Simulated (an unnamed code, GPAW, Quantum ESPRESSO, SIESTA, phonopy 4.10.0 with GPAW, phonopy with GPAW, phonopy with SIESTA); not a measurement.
# SnO (Romarchite): zone-centre modes from displaced atoms, part 2 of 3

Aim: the zone-centre modes of SnO (Romarchite) from the forces on displaced atoms, in more than one program.

unnamed code; DFT LDA, scalar-relativistic, plane waves, PAW (first level; the others are named where they enter).

So far. Step 4 (Relaxing the cell and atoms): Little changed from the start: no atom moved by 0.005 Å and no cell edge by 0.1 %. Step 5 (Tight relaxation): The pressure is down to 0.002 GPa, small enough for phonons.

### Step 6. Linear response in the unnamed code

Linear response needs no supercell and no finite shift, so it serves as the reference.

Contents of input.yaml:

```yaml
crystal:
  lattice:
    - [3.7678497481, 0.0, 0.0]
    - [0.0, 3.7678497481, 0.0]
    - [0.0, 0.0, 4.658223261]
  atoms:
    - { symbol: Sn, position: [0.5, 0.0, 0.2456084519] }
    - { symbol: Sn, position: [0.0, 0.5, 0.7543915481] }
    - { symbol: O, position: [0.0, 0.0, 0.0] }
    - { symbol: O, position: [0.5, 0.5, 0.0] }
kpoints:
  mp_grid: { grid: [12, 12, 10] }
hamiltonian:
  xc: lda
scf:
  occupations: { method: fermi_dirac, width: 0.1 }
output:
  eigenvalues: true
phonons:
  method: dfpt
```

Launch:

```sh
$ dft run input.yaml --threads 4 --pin off --max-ram 9216MiB --backend cpu --events-out ev --progress --plain --runs-dir out
```

Numbers of over 12 decimals in the logs are rounded to 6 here.

The program printed:

```text
zone centre: on kpoints.mp_grid the ground state, and the responses unless they are solved on pairs of k-points, stand on 294 of the mesh's 1440 k-points, reduced under 4 symmetry operations, with k and −k counted as one. Each operation leaves every solved displacement unchanged or reverses it
[...]
Crystal: 4 atoms, lattice volume = 66.131 Å³
Basis set: ecut = 420 eV, 1279 PW (Γ), exchange–correlation on 60×60×64 points (8 copies of the dense FFT grid, shifted against one another)
Bands: 24, of which v1, the nominal top of the filled ones, is band 20 counted from 1 (19 counted from 0)
Symmetry: 16 space group operations
k-points: 294 of 1440 (irreducible under 4 space group operations, time reversal used)
[...]
SCF iter   1: F=—  HF=-12869.861786 eV  |F-HF|=—  |Δ(HF+E_count)|=         —  Δρ=1.57e-2  dr2=1.34e-1  ethr=1.77e-3  ⟨swp⟩=5.8  Hψ=31272  notcnv=0
[...]
SCF iter  10: F=-12869.826133 eV  HF=-12869.826133 eV  |F-HF|=1.82e-12  |Δ(HF+E_count)|=  2.55e-11  Δρ=1.01e-7  dr2=7.32e-12  ethr=1.00e-12  ⟨swp⟩=6.6  Hψ=32099  notcnv=0
SCF 1 converged in 10 iterations: F = -12869.826133 eV  dr2 = 7.32e-12
[...]
DFPT response loops at Γ: preconditioner auto → Kerker (q_TF=auto, 2.509 Å⁻¹) (partly filled bands, converged f_vac=0.007); β = 1.00, the filter's whole step (`scf.mixing.beta` (0.50) is not read by the response loops under this deck's `scf.mixing.preconditioner`; to damp them name `kerker` or `kerker_dos`, under which they read `scf.mixing.beta`, and type it under 1.00, their step now; both keys bind the ground state too); Broyden in place of MSR1
SCF converged after 10 iterations
Free energy (F): -12869.826133 eV
[...]
Internal energy: -12869.818677 eV  (E = F + TS)
E sigma→0 (E₀):  -12869.822405 eV
Entropy (-TS):   -0.007456 eV (-1.864 meV/atom)
Fermi energy:    10.572373 eV
[...]
--- Band table (eV; the first three rows and the last of 294) ---
  k-point 0: bands = [... 16 lower, 6.8599, 7.1723, 7.1723, 10.4709, 12.7885, 15.0115, 15.0115, 15.1397]
  k-point 1: bands = [... 16 lower, 6.8518, 7.1705, 7.1705, 10.4211, 12.5938, 14.6431, 14.6431, 15.1770]
  k-point 2: bands = [... 16 lower, 6.8280, 7.1663, 7.1663, 10.2035, 12.2372, 14.0581, 14.0581, 15.0173]
  k-point 293: bands = [... 16 lower, 7.5402, 7.5402, 7.8626, 7.8626, 12.7427, 12.7427, 14.8340, 14.8340]
--- Phonons (Γ-DFPT): 4 representative perturbations + reference, on 294 of 1440 k-points (Σ response iterations 12) ---
  k mesh reduced under 4 symmetry operations, with k and −k counted as one. Each operation leaves every solved displacement unchanged or reverses it
  ASR residual: 4.823e-5 → 0.000e0 eV/Å²; symmetrization residual: 3.663e-6 eV/Å²
  ASR residual per site (eV/Å²): 4.82e-5 4.82e-5 2.60e-5 2.60e-5
  Γ frequencies (cm⁻¹): 0.00 0.00 0.00 117.97 117.97 210.55 277.44 277.44 358.19 369.82 471.79 471.79
  non-analytic LO–TO correction: not included (Born effective charges unavailable; polar crystals: no LO–TO splitting at Γ)
```

It took 34 s on 4 threads of Intel Xeon Platinum 8559C (Emerald Rapids), shared host; peak memory 1.8 GiB; 2 min of CPU time.

Worked out from the results:

```yaml
sum_rule_residual_before_enforcement: 4.82e-5 eV/Å²
highest_optical_zone_centre_mode_no_lo_to_term: 471.8 cm⁻¹
lowest_optical_zone_centre_mode: 118.0 cm⁻¹
```

No LO-TO term; unit eigenvectors of the mass-weighted matrix. Modes at Γ, with each element's share of the kinetic energy:

| mode | frequency (cm⁻¹) | Sn % | O % |
| --- | --- | --- | --- |
| 1 | 0.0 | 88 | 12 |
| 2 | 0.0 | 88 | 12 |
| 3 | 0.0 | 88 | 12 |
| 4 | 118.0 | 100 | 0 |
| 5 | 118.0 | 100 | 0 |
| 6 | 210.5 | 100 | 0 |
| 7 | 277.4 | 12 | 88 |
| 8 | 277.4 | 12 | 88 |
| 9 | 358.2 | 0 | 100 |
| 10 | 369.8 | 12 | 88 |
| 11 | 471.8 | 0 | 100 |
| 12 | 471.8 | 0 | 100 |

Displacements in mode 4 (118.0 cm⁻¹), the largest set to 1:
```
Sn1 -0.17  1.00  0.00
Sn2  0.17 -1.00  0.00
O3  -0.03 -0.17  0.00
O4   0.03  0.17  0.00
```

Displacements in mode 8 (277.4 cm⁻¹), the largest set to 1:
```
Sn1  0.03 -0.13  0.00
Sn2  0.03 -0.13  0.00
O3  -0.24  1.00  0.00
O4  -0.24  1.00  0.00
```

The lowest optical mode at Γ lies at 118 cm⁻¹.

### Step 7. Atoms to rest in the given cell, GPAW LDA

The cell is kept, and the atoms are brought to rest at this level, so that the force constants belong to its own geometry. Plane waves don't move with the atoms and converge with the cutoff; the PAW setups add fixed atomic parts.

This step: DFT LDA, scalar-relativistic, plane waves, GPAW PAW setups (GPAW 26.7.0).

Contents of relax.py:

```python
import os
import numpy as np
from ase.io import read, write
from gpaw import GPAW, PW, FermiDirac
from ase.constraints import FixSymmetry
from ase.optimize import BFGS

def calculator(label):
    return GPAW(mode=PW(600), xc='LDA', kpts={'size': (12, 12, 10), 'gamma': True}, occupations=FermiDirac(0.1),
                convergence={'forces': 1e-4, 'density': 1e-7}, maxiter=200, txt=label + '.txt')

atoms = read('POSCAR')
atoms.set_constraint(FixSymmetry(atoms, symprec=1e-3))
atoms.calc = calculator('relax')
opt = BFGS(atoms, trajectory='relax.traj')
if not opt.run(fmax=0.002, steps=80):
    raise RuntimeError('relaxation not converged')
print('cell', atoms.cell.cellpar().round(4), 'volume per atom', round(atoms.get_volume() / len(atoms), 4))
```

Contents of POSCAR:

```
Sn O 
 1.0000000000000000
     3.7678497481320448    0.0000000000000000    0.0000000000000000
    -0.0000000000000000    3.7678497481320448    0.0000000000000000
     0.0000000000000000    0.0000000000000000    4.6582232610204652
 Sn  O  
   2   2
Direct
  0.5000000000000000  0.0000000000000000  0.2456084518631117
 -0.0000000000000000  0.5000000000000000  0.7543915481368881
  0.0000000000000000  0.0000000000000000 -0.0000000000000000
  0.5000000000000000  0.5000000000000000 -0.0000000000000000
```

Launch:

```sh
$ mpirun -n 4 gpaw python relax.py
```

The program printed:

```text
[clock times left out]
Step          Energy          fmax
BFGS:    0      -26.579253        0.051476
BFGS:    1      -26.579318        0.037301
BFGS:    2      -26.579390        0.000083
cell [ 3.7678  3.7678  4.6582 90.     90.     90.    ] volume per atom 16.5328
cell [ 3.7678  3.7678  4.6582 90.     90.     90.    ] volume per atom 16.5328
cell [ 3.7678  3.7678  4.6582 90.     90.     90.    ] volume per atom 16.5328
cell [ 3.7678  3.7678  4.6582 90.     90.     90.    ] volume per atom 16.5328
```

Hardware: 4 MPI ranks.

No atom moved by 0.005 Å in the relaxation.

The free energy falls by 0.0 meV an atom, and the optimiser's largest gradient ends at 8.3e-5 eV/Å.

### Step 8. Forces on displaced atoms, GPAW LDA

At the zone centre all cells move alike, so single atoms of the unit cell are moved, by 0.02 Å along the few directions that symmetry leaves unlike.

Contents of forces.py:

```python
import os
import numpy as np
from ase.io import read, write
from gpaw import GPAW, PW, FermiDirac
from glob import glob
from ase.parallel import parprint, world

def calculator(label):
    return GPAW(mode=PW(600), xc='LDA', kpts={'size': (12, 12, 10), 'gamma': True}, occupations=FermiDirac(0.1),
                convergence={'forces': 1e-4, 'density': 1e-7}, maxiter=200, txt=label + '.txt')

forces = []
for name in sorted(glob('POSCAR-*')):
    atoms = read(name, format='vasp')
    atoms.calc = calculator(name.replace('POSCAR', 'disp'))
    forces.append(atoms.get_forces())
    parprint(name, 'energy', round(atoms.get_potential_energy(), 6), 'eV  largest force', round(float(abs(forces[-1]).max()), 5), 'eV/A', flush=True)
if world.rank == 0:
    np.save('forces.npy', np.array(forces))
```

Contents of POSCAR:

```
Sn O 
 1.0000000000000000
     3.7678497000000002    0.0000000000000000    0.0000000000000000
     0.0000000000000000    3.7678497000000002    0.0000000000000000
     0.0000000000000000    0.0000000000000000    4.6582233000000013
 Sn  O  
   2   2
Direct
  0.4999999999999999  0.0000000000000000  0.2450351000000000
  0.0000000000000000  0.4999999999999999  0.7549649000000000
  0.0000000000000000  0.0000000000000000  0.0000000000000000
  0.4999999999999999  0.4999999999999999  0.0000000000000000
```

Contents of displace.py:

```python
import phonopy
from phonopy.interface.calculator import read_crystal_structure, write_supercells_with_displacements

cell, info = read_crystal_structure('POSCAR', interface_mode='vasp')
ph = phonopy.Phonopy(cell, supercell_matrix=[1, 1, 1], primitive_matrix='P')
ph.generate_displacements(distance=0.02)
write_supercells_with_displacements('vasp', ph.supercell, ph.supercells_with_displacements)
ph.save('phonopy_disp.yaml')
print(len(ph.supercells_with_displacements), 'displaced supercells of', len(ph.supercell), 'atoms')
```

Launch:

```sh
$ python displace.py
$ mpirun -n 4 gpaw python forces.py
```

The program printed:

```text
POSCAR-001 energy -26.573486 eV  largest force 0.20077 eV/A
POSCAR-002 energy -26.573988 eV  largest force 0.20832 eV/A
POSCAR-003 energy -26.57416 eV  largest force 0.11462 eV/A
POSCAR-004 energy -26.574215 eV  largest force 0.11105 eV/A
```

Hardware: 4 MPI ranks.

Numbers from this step:

| Quantity | Value |
| --- | --- |
| net force left over, by displaced cell | 0, 0, 4.40e-4, 4.40e-4 eV/Å |

The largest force components lie between 0.11 and 0.21 eV/Å.

### Step 9. From forces to phonons, GPAW LDA

Forces over shifts give the constants, symmetry fills in the rest, and the drift of the forces is removed so that the acoustic modes vanish at Γ.

Contents of phonons.py:

```python
import numpy as np
import phonopy

ph = phonopy.load('phonopy_disp.yaml', produce_fc=False, is_nac=False)
f = np.load('forces.npy')
ph.forces = f - f.mean(axis=1, keepdims=True)
ph.produce_force_constants()
ph.symmetrize_force_constants()
ph.run_qpoints([[0, 0, 0]])
print('THz', np.round(ph.qpoints.frequencies[0], 3))
ph.set_irreps([0, 0, 0], degeneracy_tolerance=0.05)
ph.show_irreps()
```

Launch:

```sh
$ python phonons.py
```

The program printed:

```text
THz [-0.     0.     0.     3.487  3.487  6.31   8.066  8.066 10.714 10.997
 13.945 13.945]

-------------------------------
  Irreducible representations
-------------------------------
q-point: [0. 0. 0.]
Point group: 4/mmm
Point group at q-point: 4/mmm

Original rotation matrices:

     1         2         3         4         5         6
 --------  --------  --------  --------  --------  --------
  1  0  0   0 -1  0  -1  0  0   0  1  0   1  0  0   0 -1  0
  0  1  0   1  0  0   0 -1  0  -1  0  0   0 -1  0  -1  0  0
  0  0  1   0  0  1   0  0  1   0  0  1   0  0 -1   0  0 -1

     7         8         9        10        11        12
 --------  --------  --------  --------  --------  --------
 -1  0  0   0  1  0  -1  0  0   0  1  0   1  0  0   0 -1  0
  0  1  0   1  0  0   0 -1  0  -1  0  0   0  1  0   1  0  0
  0  0 -1   0  0 -1   0  0 -1   0  0 -1   0  0 -1   0  0 -1

    13        14        15        16
 --------  --------  --------  --------
 -1  0  0   0  1  0   1  0  0   0 -1  0
  0  1  0   1  0  0   0 -1  0  -1  0  0
  0  0  1   0  0  1   0  0  1   0  0  1

Transformation matrix:

 1.000  0.000  0.000
 0.000  1.000  0.000
 0.000  0.000  1.000

Rotation matrices after transformation matrix:

     E        C4        C2        C4        C2'      C2''
 --------  --------  --------  --------  --------  --------
  1  0  0   0 -1  0  -1  0  0   0  1  0   1  0  0   0 -1  0
  0  1  0   1  0  0   0 -1  0  -1  0  0   0 -1  0  -1  0  0
  0  0  1   0  0  1   0  0  1   0  0  1   0  0 -1   0  0 -1

    C2'      C2''        i        S4        sgh       S4
 --------  --------  --------  --------  --------  --------
 -1  0  0   0  1  0  -1  0  0   0  1  0   1  0  0   0 -1  0
  0  1  0   1  0  0   0 -1  0  -1  0  0   0  1  0   1  0  0
  0  0 -1   0  0 -1   0  0 -1   0  0 -1   0  0 -1   0  0 -1

    sgv       sgd       sgv       sgd
 --------  --------  --------  --------
 -1  0  0   0  1  0   1  0  0   0 -1  0
  0  1  0   1  0  0   0 -1  0  -1  0  0
  0  0  1   0  0  1   0  0  1   0  0  1

Character table:

  1 (  -0.000): Not found. Try adjusting tolerance value in IRREPS.
    ( 3,   0.0) ( 1,   0.0) ( 1, 180.0) ( 1,   0.0) ( 1, 180.0) ( 1, 180.0)
    ( 1, 180.0) ( 1, 180.0) ( 3, 180.0) ( 1, 180.0) ( 1,   0.0) ( 1, 180.0)
    ( 1,   0.0) ( 1,   0.0) ( 1,   0.0) ( 1,   0.0)

  4 (   3.487): Eg
    ( 2,   0.0) ( 0,   0.0) ( 2, 180.0) ( 0,   0.0) ( 0,   0.0) ( 0,   0.0)
    ( 0,   0.0) ( 0,   0.0) ( 2,   0.0) ( 0,   0.0) ( 2, 180.0) ( 0,   0.0)
    ( 0,   0.0) ( 0,   0.0) ( 0,   0.0) ( 0,   0.0)

  6 (   6.310): A1g
    ( 1,   0.0) ( 1,   0.0) ( 1,   0.0) ( 1,   0.0) ( 1,   0.0) ( 1,   0.0)
    ( 1,   0.0) ( 1,   0.0) ( 1,   0.0) ( 1,   0.0) ( 1,   0.0) ( 1,   0.0)
    ( 1,   0.0) ( 1,   0.0) ( 1,   0.0) ( 1,   0.0)

  7 (   8.066): Eu
    ( 2,   0.0) ( 0,   0.0) ( 2, 180.0) ( 0,   0.0) ( 0,   0.0) ( 0,   0.0)
    ( 0,   0.0) ( 0,   0.0) ( 2, 180.0) ( 0,   0.0) ( 2,   0.0) ( 0,   0.0)
    ( 0,   0.0) ( 0,   0.0) ( 0,   0.0) ( 0,   0.0)

  9 (  10.714): B1g
    ( 1,   0.0) ( 1, 180.0) ( 1,   0.0) ( 1, 180.0) ( 1,   0.0) ( 1, 180.0)
    ( 1,   0.0) ( 1, 180.0) ( 1,   0.0) ( 1, 180.0) ( 1,   0.0) ( 1, 180.0)
    ( 1,   0.0) ( 1, 180.0) ( 1,   0.0) ( 1, 180.0)

 10 (  10.997): A2u
    ( 1,   0.0) ( 1,   0.0) ( 1,   0.0) ( 1,   0.0) ( 1, 180.0) ( 1, 180.0)
    ( 1, 180.0) ( 1, 180.0) ( 1, 180.0) ( 1, 180.0) ( 1, 180.0) ( 1, 180.0)
    ( 1,   0.0) ( 1,   0.0) ( 1,   0.0) ( 1,   0.0)

 11 (  13.945): Eg
    ( 2,   0.0) ( 0,   0.0) ( 2, 180.0) ( 0,   0.0) ( 0,   0.0) ( 0,   0.0)
    ( 0,   0.0) ( 0,   0.0) ( 2,   0.0) ( 0,   0.0) ( 2, 180.0) ( 0,   0.0)
    ( 0,   0.0) ( 0,   0.0) ( 0,   0.0) ( 0,   0.0)
```

Numbers from this step:

| Property | Result |
| --- | --- |
| highest optical zone-centre mode (no LO-TO term) | 465.2 cm⁻¹ |
| lowest optical zone-centre mode | 116.3 cm⁻¹ |

No LO-TO term; unit eigenvectors of the mass-weighted matrix. Modes at Γ, with each element's share of the kinetic energy:

| mode | frequency (cm⁻¹) | Sn % | O % |
| --- | --- | --- | --- |
| 1 | 0.0 | 88 | 12 |
| 2 | 0.0 | 88 | 12 |
| 3 | 0.0 | 88 | 12 |
| 4 | 116.3 | 100 | 0 |
| 5 | 116.3 | 100 | 0 |
| 6 | 210.5 | 100 | 0 |
| 7 | 269.1 | 12 | 88 |
| 8 | 269.1 | 12 | 88 |
| 9 | 357.4 | 0 | 100 |
| 10 | 366.8 | 12 | 88 |
| 11 | 465.2 | 0 | 100 |
| 12 | 465.2 | 0 | 100 |

Displacements in mode 4 (116.3 cm⁻¹), the largest set to 1:
```
Sn1  0.00 -1.00  0.00
Sn2  0.00  1.00  0.00
O3   0.00  0.14  0.00
O4   0.00 -0.14  0.00
```

Displacements in mode 6 (210.5 cm⁻¹), the largest set to 1:
```
Sn1  0.00  0.00 -1.00
Sn2  0.00  0.00  1.00
O3   0.00  0.00  0.00
O4   0.00  0.00  0.00
```

The highest optical mode goes from 472 cm⁻¹ in the first level to 465 cm⁻¹ in the same cell.

### Step 10. Side by side: unnamed-code LDA and GPAW LDA 600

Modes are matched by rank at each shared wavevector, so modes of unlike symmetry can be paired where their order differs.

Numbers from this step:

| Quantity | Value |
| --- | --- |
| root-mean-square difference | 5.2 cm⁻¹ |
| largest difference | 8.38 cm⁻¹ |

Mode numbers are those of the first run; the acoustic modes at Γ are left out. Frequencies side by side, by row:

| q (reciprocal lattice) | mode | unnamed-code LDA (cm⁻¹) | GPAW LDA 600 (cm⁻¹) |
| --- | --- | --- | --- |
| 0 0 0 | 4 | 118 | 116.3 |
| 0 0 0 | 5 | 118 | 116.3 |
| 0 0 0 | 6 | 210.6 | 210.5 |
| 0 0 0 | 7 | 277.4 | 269.1 |
| 0 0 0 | 8 | 277.4 | 269.1 |
| 0 0 0 | 9 | 358.2 | 357.4 |
| 0 0 0 | 10 | 369.8 | 366.8 |
| 0 0 0 | 11 | 471.8 | 465.2 |
| 0 0 0 | 12 | 471.8 | 465.2 |

The largest difference on the solved modes is 8.4 cm⁻¹, 1.8 % of the first level's highest frequency, between 277 and 269 cm⁻¹ as paired by rank.

### Step 11. The level's own cell, Quantum ESPRESSO LDA

A level has its own equilibrium cell, which is sought here; levels that aren't relaxed below take the first one's cell. Plane waves with GBRV ultrasoft potentials: the basis doesn't move with the atoms and converges with the cutoff.

This step: DFT LDA, plane waves, GBRV ultrasoft pseudopotentials (Quantum ESPRESSO 7.5).

Contents of relax.py:

```python
import os
import numpy as np
from ase.io import read, write
from ase.calculators.espresso import Espresso, EspressoProfile
from ase.constraints import FixSymmetry
from ase.optimize import BFGS
from ase.filters import FrechetCellFilter

def calculator(label):
    return Espresso(profile=EspressoProfile(command='mpirun -n 4 pw.x -nk 4', pseudo_dir=os.path.abspath('pseudo')), directory=label,
                    pseudopotentials={'Sn': 'Sn.upf', 'O': 'O.upf'}, kpts=(12, 12, 10),
                    input_data=dict(ecutwfc=61.0, ecutrho=366.0, occupations='smearing', smearing='fd', degauss=0.00735, conv_thr=1e-10,
                                    mixing_beta=0.7, electron_maxstep=200, tprnfor=True, tstress=True))

atoms = read('POSCAR')
atoms.set_constraint(FixSymmetry(atoms, symprec=1e-3))
atoms.calc = calculator('relax')
opt = BFGS(FrechetCellFilter(atoms), trajectory='relax.traj')
if not opt.run(fmax=0.002, steps=80):
    raise RuntimeError('relaxation not converged')
print('cell', atoms.cell.cellpar().round(4), 'volume per atom', round(atoms.get_volume() / len(atoms), 4))
```

Contents of POSCAR:

```
Sn O 
 1.0000000000000000
     3.7678497481320448    0.0000000000000000    0.0000000000000000
    -0.0000000000000000    3.7678497481320448    0.0000000000000000
     0.0000000000000000    0.0000000000000000    4.6582232610204652
 Sn  O  
   2   2
Direct
  0.5000000000000000  0.0000000000000000  0.2456084518631117
 -0.0000000000000000  0.5000000000000000  0.7543915481368881
  0.0000000000000000  0.0000000000000000 -0.0000000000000000
  0.5000000000000000  0.5000000000000000 -0.0000000000000000
```

Launch:

```sh
$ python relax.py
```

The program printed:

```text

```

The run was cut off at its time limit.

The time allotted to this level ran out, so this level gives no phonons.

### Step 12. Atoms to rest in the given cell, SIESTA LDA DZP

The cell is kept, and the atoms are brought to rest at this level, so that the force constants belong to its own geometry. Strictly confined atomic orbitals (DZP) keep the basis small; forces then carry an error of the basis and a ripple from the real-space grid.

This step: DFT LDA, numerical atomic orbitals (DZP), PseudoDojo norm-conserving pseudopotentials converted to PSML (SIESTA 5.4.2).

Contents of relax.py:

```python
import os
import numpy as np
from ase.io import read, write
from ase.units import Rydberg
from ase.calculators.siesta import Siesta
from ase.calculators.siesta.parameters import Species
from ase.constraints import FixSymmetry
from ase.optimize import BFGS

def calculator(label):
    return Siesta(label='siesta', directory=label, command='mpirun -n 4 siesta < PREFIX.fdf > PREFIX.out', xc='PW92', basis_set='DZP',
                  energy_shift=0.02 * Rydberg, mesh_cutoff=800 * Rydberg, spin='non-polarized', pseudo_path=os.path.abspath('pseudo'), symlink_pseudos=True,
                  species=[Species(symbol=e, basis_set='DZP', pseudopotential=e + '.psml') for e in ['Sn', 'O']],
                  fdf_arguments={'kgrid.MonkhorstPack': ['12 0 0 0.0', '0 12 0 0.0', '0 0 10 0.0'], 'SCF.DM.Tolerance': 1e-6, 'MaxSCFIterations': 200, 'SCF.MustConverge': True,
                                 'ElectronicTemperature': '0.1 eV', 'SCF.Mixer.Weight': 0.2, 'SCF.Mixer.History': 8, 'Diag.ParallelOverK': True,
                                 'Grid.CellSampling': ['0.5 0.5 0.0', '0.5 0.0 0.5', '0.0 0.5 0.5']})

atoms = read('POSCAR')
atoms.set_constraint(FixSymmetry(atoms, symprec=1e-3))
atoms.calc = calculator('relax')
opt = BFGS(atoms, trajectory='relax.traj')
if not opt.run(fmax=0.002, steps=80):
    raise RuntimeError('relaxation not converged')
print('cell', atoms.cell.cellpar().round(4), 'volume per atom', round(atoms.get_volume() / len(atoms), 4))
```

POSCAR is that of step 11.

Launch:

```sh
$ python relax.py
```

The program printed:

```text
[clock times left out]
Step          Energy          fmax
BFGS:    0    -5171.686568        0.354581
BFGS:    1    -5171.689637        0.252024
BFGS:    2    -5171.692799        0.003380
BFGS:    3    -5171.692798        0.000139
cell [ 3.7678  3.7678  4.6582 90.     90.     90.    ] volume per atom 16.5328
```

Step by step:

| step | energy less that of the first step (eV) | largest force (eV/Å) |
| --- | --- | --- |
| 1 | 0.0000 | 0.3546 |
| 2 | -0.0031 | 0.2520 |
| 3 | -0.0062 | 0.0034 |
| 4 | -0.0062 | 0.0001 |

The atoms that moved most (Å):

| atom | dx | dy | dz | length |
| --- | --- | --- | --- | --- |
| Sn1 | 0.000 | 0.000 | 0.018 | 0.018 |
| Sn2 | 0.000 | 0.000 | -0.018 | 0.018 |

The relaxed structure:

```xyz
4
Lattice="3.7678 0.0000 0.0000 0.0000 3.7678 0.0000 0.0000 0.0000 4.6582" Properties=species:S:1:pos:R:3 pbc="T T T"
Sn    1.8839    0.0000    1.1618
Sn    0.0000    1.8839    3.4964
O     0.0000    0.0000    0.0000
O     1.8839    1.8839    0.0000
```

The free energy falls by 1.6 meV an atom, and the optimiser's largest gradient ends at 1.4e-4 eV/Å.

(Part 2 of 3 ends here.)

[Host names and launcher messages were left out of these logs when they were recorded.]

[Logs are printed without paths, hosts, clocks, repeated set-up lines and the standing remarks that a program may print on its own settings, such as how far it seeks lower states.]

[Hosts, paths, dates, database ids (printed as entryN), source tags and the programs' standing remarks are cut or masked in the printed files.]
